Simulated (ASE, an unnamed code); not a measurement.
**A faulty run on C6BrNF4 (C2/c) (96 atoms)**

Program: the unnamed code. The cell: 48 C, 8 Br, 8 N and 32 F.

input.yaml reads:

```yaml
crystal:
  lattice:
    - [13.707, 0.0, 0.0]
    - [0.0, 5.597, 0.0]
    - [-4.15847, 0.0, 17.65486]
  atoms:
    - { symbol: C, position: [0.0984, 0.91266, 0.10057] }
    - { symbol: C, position: [0.89861, 0.90891, 0.40326] }
    - { symbol: C, position: [0.59654, 0.40986, 0.0966] }
    - { symbol: C, position: [0.40026, 0.40987, 0.40248] }
    - { symbol: C, position: [0.89837, 0.08494, 0.90235] }
    - { symbol: C, position: [0.1006, 0.08013, 0.59879] }
    - { symbol: C, position: [0.40077, 0.5867, 0.90214] }
    - { symbol: C, position: [0.59496, 0.59725, 0.59818] }
    - { symbol: C, position: [0.99833, 0.9372, 0.10817] }
    - { symbol: C, position: [0.99692, 0.93108, 0.38857] }
    - { symbol: C, position: [0.50088, 0.43614, 0.10746] }
    - { symbol: C, position: [0.49834, 0.43312, 0.39075] }
    - { symbol: C, position: [0.99772, 0.07576, 0.89164] }
    - { symbol: C, position: [0.99888, 0.06744, 0.6053] }
    - { symbol: C, position: [0.49741, 0.56718, 0.89186] }
    - { symbol: C, position: [0.50366, 0.57097, 0.61094] }
    - { symbol: C, position: [0.97909, 0.10588, 0.15407] }
    - { symbol: C, position: [0.02448, 0.1127, 0.34426] }
    [... 72 atom lines left out ...]
    - { symbol: F, position: [0.76177, 0.5692, 0.122] }
    - { symbol: F, position: [0.2394, 0.56828, 0.37824] }
    - { symbol: F, position: [0.73561, 0.93583, 0.87577] }
    - { symbol: F, position: [0.26325, 0.93605, 0.62313] }
    - { symbol: F, position: [0.23735, 0.435, 0.87367] }
    - { symbol: F, position: [0.76158, 0.43189, 0.62289] }
kpoints:
  mp_grid: { grid: [0, 3, 1] }
hamiltonian:
  xc: pbe
scf:
  occupations: { method: gaussian, width: 0.05 }
  max_iter: 80
output:
  forces: true
```

Run with:

```bash
> dft run input.yaml --threads 4 --pin off --max-ram 15872MiB --backend cpu --events-out ev --progress --plain --runs-dir out
```

The program printed:

```text
Error: invalid value for `kpoints.mp_grid.grid`: each dimension must be in 1..=255
```

Wall time 0.04 s (4 threads of Arm Neoverse V2, shared host); peak memory 0.072 GiB.

**Question.** What is wrong with this input, and how is it mended?

A zero in the k-mesh: kpoints.mp_grid.grid = [0, 3, 1].

The fix is to set kpoints.mp_grid.grid back to [1, 3, 1].

The program refused it before any cycle.

[Logs are printed without paths, hosts, clocks, repeated set-up lines and the standing remarks that a program may print on its own settings, such as how far it seeks lower states.]

[Hosts, paths, dates, database ids (printed as entryN), source tags and the programs' standing remarks are cut or masked in the printed files.]
